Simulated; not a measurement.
# Au_Al in AlN (P6_3mc), charge +1

Aim: the structure, spin and electronic states of Au_Al in AlN (P6_3mc) with charge +1. The model is a cell of 72 host atoms with 1 Al taken out and 1 Au put in.

Method: plane-wave PAW DFT, r2SCAN; relaxation and single points of a defect supercell at fixed charge in a uniform background.

## 1. Starting point

The cell holds 72 atoms: 35 Al, 36 N and 1 Au. Cell: a = 9.320 Å, b = 9.320 Å, c = 9.956 Å, α = 90.0°, β = 90.0°, γ = 120.0°. It derives from AlN (space group P6_3mc). Nearest the centre at fractional (0.444, 0.556, 0.500): Au34 at 0.00 Å, N11 at 1.89 Å, N43 at 1.89 Å, N35 at 1.89 Å, N40 at 1.90 Å, Al9 at 3.07 Å, Al13 at 3.07 Å, Al41 at 3.07 Å. The cell carries charge +1.

As a file:

```xyz
72
Lattice="9.3196 0.0000 0.0000 -4.6598 8.0710 0.0000 0.0000 0.0000 9.9565" Properties=species:S:1:pos:R:3 pbc="T T T"
Al    1.5533    0.8968    2.4852
Al    0.0000    1.7936    4.9743
N     1.5533    0.8968    4.3848
N     0.0000    1.7936    1.8957
Al    1.5533    0.8968    7.4634
Al    0.0000    1.7936    9.9525
N     1.5533    0.8968    9.3631
N     0.0000    1.7936    6.8739
Al    0.0000    3.5871    2.4852
Al   -1.5533    4.4839    4.9743
N     0.0000    3.5871    4.3848
N    -1.5533    4.4839    1.8957
Al    0.0000    3.5871    7.4634
Al   -1.5533    4.4839    9.9525
N     0.0000    3.5871    9.3631
N    -1.5533    4.4839    6.8739
Al   -1.5533    6.2774    2.4852
Al   -3.1065    7.1742    4.9743
N    -1.5533    6.2774    4.3848
N    -3.1065    7.1742    1.8957
Al   -1.5533    6.2774    7.4634
Al   -3.1065    7.1742    9.9525
N    -1.5533    6.2774    9.3631
N    -3.1065    7.1742    6.8739
Al    4.6598    0.8968    2.4852
Al    3.1065    1.7936    4.9743
N     4.6598    0.8968    4.3848
N     3.1065    1.7936    1.8957
Al    4.6598    0.8968    7.4634
Al    3.1065    1.7936    9.9525
N     4.6598    0.8968    9.3631
N     3.1065    1.7936    6.8739
Al    3.1065    3.5871    2.4852
Au    1.5533    4.4839    4.9743
N     3.1065    3.5871    4.3848
N     1.5533    4.4839    1.8957
Al    3.1065    3.5871    7.4634
Al    1.5533    4.4839    9.9525
N     3.1065    3.5871    9.3631
N     1.5533    4.4839    6.8739
Al    1.5533    6.2774    2.4852
Al    0.0000    7.1742    4.9743
N     1.5533    6.2774    4.3848
N     0.0000    7.1742    1.8957
Al    1.5533    6.2774    7.4634
Al    0.0000    7.1742    9.9525
N     1.5533    6.2774    9.3631
N     0.0000    7.1742    6.8739
Al    7.7663    0.8968    2.4852
Al    6.2130    1.7936    4.9743
N     7.7663    0.8968    4.3848
N     6.2130    1.7936    1.8957
Al    7.7663    0.8968    7.4634
Al    6.2130    1.7936    9.9525
N     7.7663    0.8968    9.3631
N     6.2130    1.7936    6.8739
Al    6.2130    3.5871    2.4852
Al    4.6598    4.4839    4.9743
N     6.2130    3.5871    4.3848
N     4.6598    4.4839    1.8957
Al    6.2130    3.5871    7.4634
Al    4.6598    4.4839    9.9525
N     6.2130    3.5871    9.3631
N     4.6598    4.4839    6.8739
Al    4.6598    6.2774    2.4852
Al    3.1065    7.1742    4.9743
N     4.6598    6.2774    4.3848
N     3.1065    7.1742    1.8957
Al    4.6598    6.2774    7.4634
Al    3.1065    7.1742    9.9525
N     4.6598    6.2774    9.3631
N     3.1065    7.1742    6.8739
```

Known beforehand: the electronic dielectric constant, (4.49, 4.49, 4.72), and the static one, (8.15, 8.15, 9.65), computed on the host (DFPT, PBEsol, on the r2SCAN cell), and a cell off the functional's own equilibrium shifts the ionic part.

The cell's shortest repeat is 9.3 Å.

The total moment is held at 1 μB.

## 2. Relaxation, r2SCAN

Random displacements of about 0.05 Å break the site symmetry at the start, so that the relaxation can reach a distorted minimum if there is one. Forces are taken at one point at (¼, ¼, ¼). The cell holds 1 electron fewer than the neutral one, with a uniform background that keeps it neutral on the whole. The electron count is odd, so at least one spin is unpaired; this run locks the moment at 1 μB.

File qp1_M1.relax/input.yaml:

```yaml
crystal:
  lattice:
    - [9.31956554, 9.0e-08, 0.0]
    - [-4.65978284, 8.07098046, 0.0]
    - [0.0, 0.0, 9.95647772]
  atoms:
    - { symbol: Al, position: [0.22222222, 0.11111111, 0.24960167] }
    - { symbol: Al, position: [0.11111111, 0.22222222, 0.49960167] }
    - { symbol: "N", position: [0.22222222, 0.11111111, 0.44039833] }
    - { symbol: "N", position: [0.11111111, 0.22222222, 0.19039833] }
    - { symbol: Al, position: [0.22222222, 0.11111111, 0.74960167] }
    - { symbol: Al, position: [0.11111111, 0.22222222, 0.99960167] }
    - { symbol: "N", position: [0.22222222, 0.11111111, 0.94039833] }
    - { symbol: "N", position: [0.11111111, 0.22222222, 0.69039833] }
    - { symbol: Al, position: [0.22222222, 0.44444444, 0.24960167] }
    - { symbol: Al, position: [0.11111111, 0.55555556, 0.49960167] }
    - { symbol: "N", position: [0.22222222, 0.44444444, 0.44039833] }
    - { symbol: "N", position: [0.11111111, 0.55555556, 0.19039833] }
    - { symbol: Al, position: [0.22222222, 0.44444444, 0.74960167] }
    - { symbol: Al, position: [0.11111111, 0.55555556, 0.99960167] }
    - { symbol: "N", position: [0.22222222, 0.44444444, 0.94039833] }
    - { symbol: "N", position: [0.11111111, 0.55555556, 0.69039833] }
    - { symbol: Al, position: [0.22222222, 0.77777778, 0.24960167] }
    - { symbol: Al, position: [0.11111111, 0.88888889, 0.49960167] }
    - { symbol: "N", position: [0.22222222, 0.77777778, 0.44039833] }
    - { symbol: "N", position: [0.11111111, 0.88888889, 0.19039833] }
    - { symbol: Al, position: [0.22222222, 0.77777778, 0.74960167] }
    - { symbol: Al, position: [0.11111111, 0.88888889, 0.99960167] }
    - { symbol: "N", position: [0.22222222, 0.77777778, 0.94039833] }
    - { symbol: "N", position: [0.11111111, 0.88888889, 0.69039833] }
    - { symbol: Al, position: [0.55555556, 0.11111111, 0.24960167] }
    - { symbol: Al, position: [0.44444444, 0.22222222, 0.49960167] }
    - { symbol: "N", position: [0.55555556, 0.11111111, 0.44039833] }
    - { symbol: "N", position: [0.44444444, 0.22222222, 0.19039833] }
    - { symbol: Al, position: [0.55555556, 0.11111111, 0.74960167] }
    - { symbol: Al, position: [0.44444444, 0.22222222, 0.99960167] }
    - { symbol: "N", position: [0.55555556, 0.11111111, 0.94039833] }
    - { symbol: "N", position: [0.44444444, 0.22222222, 0.69039833] }
    - { symbol: Al, position: [0.55555556, 0.44444444, 0.24960167] }
    - { symbol: Au, position: [0.44444444, 0.55555556, 0.49960167] }
    - { symbol: "N", position: [0.55555556, 0.44444444, 0.44039833] }
    - { symbol: "N", position: [0.44444444, 0.55555556, 0.19039833] }
    - { symbol: Al, position: [0.55555556, 0.44444444, 0.74960167] }
    - { symbol: Al, position: [0.44444444, 0.55555556, 0.99960167] }
    - { symbol: "N", position: [0.55555556, 0.44444444, 0.94039833] }
    - { symbol: "N", position: [0.44444444, 0.55555556, 0.69039833] }
    - { symbol: Al, position: [0.55555556, 0.77777778, 0.24960167] }
    - { symbol: Al, position: [0.44444444, 0.88888889, 0.49960167] }
    - { symbol: "N", position: [0.55555556, 0.77777778, 0.44039833] }
    - { symbol: "N", position: [0.44444444, 0.88888889, 0.19039833] }
    - { symbol: Al, position: [0.55555556, 0.77777778, 0.74960167] }
    - { symbol: Al, position: [0.44444444, 0.88888889, 0.99960167] }
    - { symbol: "N", position: [0.55555556, 0.77777778, 0.94039833] }
    - { symbol: "N", position: [0.44444444, 0.88888889, 0.69039833] }
    - { symbol: Al, position: [0.88888889, 0.11111111, 0.24960167] }
    - { symbol: Al, position: [0.77777778, 0.22222222, 0.49960167] }
    - { symbol: "N", position: [0.88888889, 0.11111111, 0.44039833] }
    - { symbol: "N", position: [0.77777778, 0.22222222, 0.19039833] }
    - { symbol: Al, position: [0.88888889, 0.11111111, 0.74960167] }
    - { symbol: Al, position: [0.77777778, 0.22222222, 0.99960167] }
    - { symbol: "N", position: [0.88888889, 0.11111111, 0.94039833] }
    - { symbol: "N", position: [0.77777778, 0.22222222, 0.69039833] }
    - { symbol: Al, position: [0.88888889, 0.44444444, 0.24960167] }
    - { symbol: Al, position: [0.77777778, 0.55555556, 0.49960167] }
    - { symbol: "N", position: [0.88888889, 0.44444444, 0.44039833] }
    - { symbol: "N", position: [0.77777778, 0.55555556, 0.19039833] }
    - { symbol: Al, position: [0.88888889, 0.44444444, 0.74960167] }
    - { symbol: Al, position: [0.77777778, 0.55555556, 0.99960167] }
    - { symbol: "N", position: [0.88888889, 0.44444444, 0.94039833] }
    - { symbol: "N", position: [0.77777778, 0.55555556, 0.69039833] }
    - { symbol: Al, position: [0.88888889, 0.77777778, 0.24960167] }
    - { symbol: Al, position: [0.77777778, 0.88888889, 0.49960167] }
    - { symbol: "N", position: [0.88888889, 0.77777778, 0.44039833] }
    - { symbol: "N", position: [0.77777778, 0.88888889, 0.19039833] }
    - { symbol: Al, position: [0.88888889, 0.77777778, 0.74960167] }
    - { symbol: Al, position: [0.77777778, 0.88888889, 0.99960167] }
    - { symbol: "N", position: [0.88888889, 0.77777778, 0.94039833] }
    - { symbol: "N", position: [0.77777778, 0.88888889, 0.69039833] }
  host:
    repeats: [3, 3, 2]
    atoms:
      - { symbol: Al, position: [0.66666667, 0.33333333, 0.49920333] }
      - { symbol: Al, position: [0.33333333, 0.66666667, 0.99920333] }
      - { symbol: "N", position: [0.66666667, 0.33333333, 0.88079667] }
      - { symbol: "N", position: [0.33333333, 0.66666667, 0.38079667] }
total_charge: 1
basis:
  ecutwfc: 500
  xc_grid: 2
hamiltonian:
  xc: r2scan
  pseudopotentials: { kind: paw, paw: { folder: soft_1 } }
kpoints:
  mp_grid: { grid: [1, 1, 1], shift: [0.25, 0.25, 0.25] }
magnetization:
  spin_polarized: true
  initial_magnetization: 1
  spin_locking: { lock_magnetization: hard }
scf:
  occupations: { method: fixed }
  max_iter: 60
output:
  forces: true
  charged_corrections:
    epsilon: [4.49, 4.49, 4.72]
    static_epsilon: [8.15, 8.15, 9.65]
    defect_position: [0.444444, 0.555556, 0.499602]
relax:
  f_tol: 0.02
  max_steps: 80
  random_displacement: { amplitude: 0.05, seed: 360 }
checkpoint:
  write: "../qp1_M1.relax.run"
  compress: false
  write_wavefunctions: true
  write_every: 100000
```

The run is started by

```
> dft run input.yaml --threads 4 --pin off --max-ram 15073MiB --backend cpu --events-out ev --progress --plain --runs-dir out
```

Numbers of over 12 decimals in the logs are rounded to 6 here.

Output:

```text
[... repeated set-up lines and file paths are left out, and long positions are rounded to six places ...]
Warning: This run holds its total moment fixed (magnetization.spin_locking.lock_magnetization: hard) and mixes its density by anderson or broyden (scf.mixing.algorithm, typed or taken by auto). [...]
Engine: dft, aarch64-unknown-linux-gnu
Pseudopotentials: kind: paw
Pseudopotential: Al, paw, valence charge 3, recommended cutoff 500 eV (meta_gga), soft_1/Al.paw
Pseudopotential: N, paw, valence charge 5, recommended cutoff 500 eV (meta_gga), soft_1/N.paw
Pseudopotential: Au, paw, valence charge 19, recommended cutoff 500 eV (meta_gga), soft_1/Au.paw
Functional definition: r2SCAN
  parameter k0 = 0.174
  parameter k1 = 0.065
  parameter a1 = 4.9479
  exchange = r2scan_x(k0 = k0, k1 = k1, a1 = a1)
  correlation = r2scan_c
Crystal: 72 atoms, lattice volume = 748.907 Å³
Basis set: ecut = 500 eV, 18913 PW (Γ), exchange–correlation on 144×144×150 points (8 copies of the dense FFT grid, shifted against one another)
Bands: 224, of which v1, the nominal top of the filled ones, is band 152 counted from 1 (151 counted from 0)
Symmetry: 1 space group operations
k-points: 1
Non-local potential: Al, projectors of the file, l = 0: 2, l = 1: 2, l = 2: 1
Non-local potential: N, projectors of the file, l = 0: 2, l = 1: 2, l = 2: 1
Non-local potential: Au, projectors of the file, l = 0: 3, l = 1: 2, l = 2: 2, l = 3: 1
PAW form: soft (Blöchl's): semilocal exchange-correlation on the pseudo side does not see the compensation charge
PAW frozen core: Al, regenerated for the run's functional (the file was generated under x = pbe(κ = 0.804, μ = 0.219515), c = pbe(β = 0.066725))
PAW frozen core: N, regenerated for the run's functional (the file was generated under x = pbe(κ = 0.804, μ = 0.219515), c = pbe(β = 0.066725))
PAW frozen core: Au, regenerated for the run's functional (the file was generated under x = pbe(κ = 0.804, μ = 0.219515), c = pbe(β = 0.066725))
PAW one-centre angular grid: Al, 302 points (default); XC on 160 Gauss nodes
PAW one-centre angular grid: N, 302 points (default); XC on 160 Gauss nodes
PAW one-centre angular grid: Au, 590 points (default); XC on 160 Gauss nodes
Initial density: superposition of atomic densities (chi_scale 0.1, normalization cell, long waves kept (reshape's long-wave potential 0.03 eV rms))
Starting moments: Σ|m| = 1 μB on 72 of 72 sites
Initial wavefunctions: pseudopotential atomic-orbital guess
Functional: x = r2scan, c = r2scan; τ floored in thin density (d = 2e-4 eV/Å³)
SCF iter   1: F=—  HF=-46087.816368 eV  |F-HF|=—  |Δ(HF+E_count)|=         —  Δρ=7.19e-2 (↑6.97e-2 ↓7.19e-2)  dr2=1.88e2  dr2_τ=5.14e0  dr2_m=2.44e-1  M=1.000 μB ∫|m|=1.017 μB  β_m=1.20  ethr=3.10e-3  ⟨swp⟩=6.0  Hψ=1678  notcnv=0  defer=140
preconditioner: auto → Resta (q_TF=auto, 2.346 Å⁻¹)  ε∞=3.4  [insulator: Δε(μ)=0.163 eV  Ē_g=15.111 eV  n_scr=162 (ndim 8)  ℏωp=23.3 eV  f_vac=0.000  ε∞_Penn≈3.4]
spin=Collinear: Resta preconditioning applied to the charge; magnetization (m = ρ↑ − ρ↓) channel mixes plain (no charge-response kernel on spin).
SCF iter   2: F=—  HF=-46050.285956 eV  |F-HF|=—  |Δ(HF+E_count)|=    3.75e1  Δρ=3.61e-2 (↑3.61e-2 ↓3.56e-2)  dr2=4.76e1  dr2_τ=4.76e-1  dr2_m=2.41e-2  M=1.000 μB ∫|m|=1.100 μB  β_m=1.20  ethr=3.10e-3  ⟨swp⟩=3.0  Hψ=775  notcnv=0  defer=141  κ⁻¹=1.0e0(r=1)
SCF iter   3: F=—  HF=-46045.413411 eV  |F-HF|=—  |Δ(HF+E_count)|=    4.87e0  Δρ=1.84e-2 (↑1.84e-2 ↓1.82e-2)  dr2=6.52e0  dr2_τ=6.63e-2  dr2_m=1.08e-2  M=1.000 μB ∫|m|=1.198 μB  β_m=1.20  ethr=3.10e-3  ⟨swp⟩=3.0  Hψ=764  notcnv=0  defer=141  κ⁻¹=6.3e-2(r=2)
SCF iter   4: F=—  HF=-46046.002766 eV  |F-HF|=—  |Δ(HF+E_count)|=   5.89e-1  Δρ=1.23e-2 (↑1.23e-2 ↓1.21e-2)  dr2=2.27e0  dr2_τ=3.36e-2  dr2_m=3.70e-2  M=1.000 μB ∫|m|=1.602 μB  β_m=1.20  ethr=2.15e-3  ⟨swp⟩=2.0  Hψ=468  notcnv=0  defer=141  κ⁻¹=8.3e-3(r=3)
SCF iter   5: F=—  HF=-46046.180126 eV  |F-HF|=—  |Δ(HF+E_count)|=   1.77e-1  Δρ=4.92e-3 (↑4.92e-3 ↓4.71e-3)  dr2=3.46e-1  dr2_τ=5.33e-3  dr2_m=2.39e-2  M=1.000 μB ∫|m|=2.155 μB  β_m=1.20  ethr=7.49e-4  ⟨swp⟩=3.0  Hψ=622  notcnv=0  defer=140  κ⁻¹=1.7e-3(r=4)
SCF iter   6: F=—  HF=-46046.280242 eV  |F-HF|=—  |Δ(HF+E_count)|=   1.00e-1  Δρ=2.41e-3 (↑2.41e-3 ↓2.31e-3)  dr2=7.77e-2  dr2_τ=2.33e-3  dr2_m=4.69e-3  M=1.000 μB ∫|m|=2.114 μB  β_m=1.20  ethr=1.14e-4  ⟨swp⟩=2.5  Hψ=772  notcnv=0  defer=141  κ⁻¹=1.6e-3(r=5)
SCF iter   7: F=—  HF=-46046.320827 eV  |F-HF|=—  |Δ(HF+E_count)|=   4.06e-2  Δρ=1.21e-3 (↑1.21e-3 ↓1.04e-3)  dr2=1.58e-2  dr2_τ=3.30e-4  dr2_m=1.17e-3  M=1.000 μB ∫|m|=2.119 μB  β_m=1.20  ethr=2.56e-5  ⟨swp⟩=3.0  Hψ=623  notcnv=0  defer=141  κ⁻¹=1.4e-4(r=6)
SCF iter   8: F=—  HF=-46046.332611 eV  |F-HF|=—  |Δ(HF+E_count)|=   1.18e-2  Δρ=1.02e-3 (↑1.02e-3 ↓6.54e-4)  dr2=9.46e-3  dr2_τ=1.66e-4  dr2_m=8.77e-4  M=1.000 μB ∫|m|=2.150 μB  β_m=1.20  ethr=5.21e-6  ⟨swp⟩=3.0  Hψ=623  notcnv=0  defer=141  κ⁻¹=1.6e-5(r=7)
SCF iter   9: F=—  HF=-46046.338994 eV  |F-HF|=—  |Δ(HF+E_count)|=   6.38e-3  Δρ=7.48e-4 (↑7.48e-4 ↓4.48e-4)  dr2=5.48e-3  dr2_τ=7.21e-5  dr2_m=4.77e-4  M=1.000 μB ∫|m|=2.194 μB  β_m=1.20  ethr=3.12e-6  ⟨swp⟩=3.0  Hψ=759  notcnv=0  defer=141  κ⁻¹=5.8e-6(r=8)
[...]
relax step  14: F+E_penalty+E_count = -46050.55090158 eV  Δ(F+E_penalty+E_count) = -2.795e-7 eV  max|allowed force component| = 1.868e-2 eV/Å  Δτ_max = 0.0000 Å  (3 SCF iters, accepted)
NSCF: frozen V_eff on 1 k-points
the band table was solved once a step of the walk had ended and its energy, with any forces and stress, was formed, with the checks that follow a solve (2397 applications of the Hamiltonian). They found nothing against the state; [...]
iter 1 solved again at ethr=1.71e-11 eV; its pass at ethr=3.10e-3 eV (dr2=5.18e-8 eV) is discarded
SCF iter   1: F=—  HF=-46050.550902 eV  |F-HF|=—  |Δ(HF+E_count)|=         —  Δρ=1.40e-6 (↑1.40e-6 ↓1.40e-6)  dr2=5.18e-8  dr2_τ=5.65e-10  dr2_m=5.47e-10  M=1.000 μB ∫|m|=1.171 μB  β_m=1.20  ethr=1.71e-11  ⟨swp⟩=1.0  Hψ=1246  notcnv=0
SCF iter   2: F=-46050.550902 eV  HF=-46050.550902 eV  |F-HF|=1.19e-8  |Δ(HF+E_count)|=   1.09e-8  Δρ=1.04e-6 (↑1.04e-6 ↓1.04e-6)  dr2=2.93e-8  dr2_τ=1.94e-10  dr2_m=5.62e-11  M=1.000 μB ∫|m|=1.171 μB  ethr=1.71e-11  ⟨swp⟩=2.0  Hψ=759  notcnv=0
SCF 15 converged in 2 iterations: F = -46050.550902 eV  dr2 = 2.93e-8
NSCF: frozen V_eff on 1 k-points
the band table was solved once a step of the walk had ended and its energy, with any forces and stress, was formed, with the checks that follow a solve (1632 applications of the Hamiltonian). They found nothing against the state; [...]
SCF converged after 2 iterations
Stability not checked: this state was not tested for a lower state beside it, because the mixer in use, unlike msr1, does not test its closes by its own steps (another_mixer; see scf.mixing.algorithm and scf.lower_state_search)
Magnetization: 1.0000 μB (152.0000 up, 151.0000 down)
Absolute magnetization: 1.1739 μB (∫|ρ↑−ρ↓|, with the PAW one-centre terms)
Spin contamination: 0.0069 ħ² per cell (⟨S²⟩ above its minimum at these occupations)
Per-site moments (μB) at R_I (Å): [(-2.1245607641775984e-5, 0.776239), (0.000257548, 0.747307), (0.000716774, 0.773250), [... 69 left out ...]
Free energy (F): -46050.550902 eV
Harris-Foulkes:  -46050.550902 eV  (|F-HF|=1.19e-8)
Internal energy: -46050.550902 eV  (E = F + TS)
E sigma→0 (E₀):  -46050.550902 eV
Fermi energy:    7.471528 (↑ 7.465866, ↓ 7.471528) eV
--- Per-component energies (eV) ---
  E_band       = 5.386352
  E_kinetic    = 6217.274361
  E_local      = -11293.842738  (includes V_loc(G=0)·N_el)
  E_nonlocal   = 1662.115024
  E_hartree    = 4476.849135
  E_xc         = -3626.548226
  E_vxc        = -4488.193502  (∫ρ·V_xc dr)
  E_paw        = -31057.542983  (= ΣΔE_a)
  E_vpaw       = -1289.983473  (= ΣTr[D̂ρ^β])
  E_aug_tail   = 0.000581  (compensation charges beyond the density's cutoff)
  E_vtau       = 244.316885  (kinetic-family band-sum trace: ∫τ·v_τ [+ j·A + Jᵃ·Aᵃ] dr)
  E_ewald      = -12425.511491
  E_core_change = -3.344564  (= ΣΔE_core)
  E_smearing   = -0.000000  (= −TS)
  E_closure    = -0.000000  (closes the sum)
  E_deformation_potential = 17.481612  (in the stress; not in F)
  Σ components = -46050.550902   (vs F -46050.550902, Δ=0.00e0)
--- Forces (eV/Å), atoms counted from 1 ---
  atom   1  Al     0.00720041    -0.00092952     0.00066656
  atom   2  Al     0.00133011    -0.00449901     0.00514813
  [... 6 atoms left out ...]
  atom   9  Al    -0.00386578     0.00539230    -0.00147356
  [... 1 atom left out ...]
  atom  11  N     -0.00089822     0.01098822    -0.00079017
  [... 1 atom left out ...]
  atom  13  Al     0.00511468     0.01289740     0.00384001
  [... 20 atoms left out ...]
  atom  34  Au     0.00672473    -0.00281882    -0.00120931
  atom  35  N     -0.00076022     0.01313529     0.00526338
  [... 1 atom left out ...]
  atom  37  Al    -0.00227375     0.00604146     0.00143055
  [... 2 atoms left out ...]
  atom  40  N     -0.00710625    -0.01114497     0.00767386
  atom  41  Al    -0.00246854     0.00117208     0.00048710
  [... 1 atom left out ...]
  atom  43  N      0.00698699    -0.00958658    -0.00891434
  [... 1 atom left out ...]
  atom  45  Al     0.00191146    -0.00893795    -0.00116019
  [... 27 atoms left out ...]
  max |Σ_I F_I| component: 4.41e-2 eV/Å
--- Charged-cell corrections in eV (Makov–Payne, q = +1.000 e, ε = [8.150, 8.150, 9.650]) ---
  F (periodic)     = -46050.550902  (uncorrected; the corrections below are reported, never added to it)
  E_corr1          = +0.262777  (monopole, q²α_M/2ε̄L, of the cell on which ε is isotropic)
  F Makov-Payne    = -46050.288124  (F + E_corr1; no measured alignment; for a localised charge, not one spread in a band: unchecked)
  no potential alignment in this run, which stands beside a crystal: run the host's input off dft write-host-input, and read the two finished runs by dft place-levels (neither reads a slab, a wire or a sheet, whose cell leaves a vacuum)
--- Band table (eV) ---
  k-point 0 ↑: bands = ["-100.5254", "-51.4523", "-51.2799", "-51.1204", [... 216 left out ...] "18.1272", "18.1848", "18.2462", "18.3527"]
  k-point 0 ↓: bands = ["-100.3677", "-51.3101", "-51.1652", "-50.8194", [... 216 left out ...] "18.1517", "18.1948", "18.2605", "18.3686"]
--- Relaxed structure (14 steps of the walk, 13 accepted, 0 SCFs on fresh bases) ---
  F+E_penalty+E_count = -46050.55090158 eV   max|allowed force component| = 1.868e-2 eV/Å
  atoms:
    - { symbol: Al, position: [0.222271, 0.109477, 0.248974] }
    - { symbol: Al, position: [0.104750, 0.210113, 0.503103] }
    [... 6 atoms left out ...]
    - { symbol: Al, position: [0.213493, 0.436971, 0.246447] }
    [... 1 atom left out ...]
    - { symbol: N, position: [0.186467, 0.417722, 0.437084] }
    [... 1 atom left out ...]
    - { symbol: Al, position: [0.215325, 0.440752, 0.751193] }
    [... 20 atoms left out ...]
    - { symbol: Au, position: [0.431758, 0.568241, 0.485201] }
    - { symbol: N, position: [0.566906, 0.432883, 0.433780] }
    [... 1 atom left out ...]
    - { symbol: Al, position: [0.556581, 0.443549, 0.749049] }
    [... 2 atoms left out ...]
    - { symbol: N, position: [0.441952, 0.558620, 0.695879] }
    - { symbol: Al, position: [0.562999, 0.786457, 0.246598] }
    [... 1 atom left out ...]
    - { symbol: N, position: [0.582303, 0.813606, 0.437384] }
    [... 1 atom left out ...]
    - { symbol: Al, position: [0.559506, 0.785027, 0.751203] }
    [... 27 atoms left out ...]
```

Elapsed: 5.7 min, on 4 threads of Arm Neoverse V2, shared host; peak memory 2.8 GiB.

[end of part 1 of 2]

[Logs are printed without paths, hosts, clocks, repeated set-up lines and the standing remarks that a program may print on its own settings, such as how far it seeks lower states.]

[Hosts, paths, dates, database ids (printed as entryN), source tags and the programs' standing remarks are cut or masked in the printed files.]

[A defect's name tells the site on which it was built; relaxed atoms can leave that site.]

[For some hosts the program warned that the k-mesh of the response run may be too coarse for force constants and the static dielectric constant; such warnings are not shown here.]
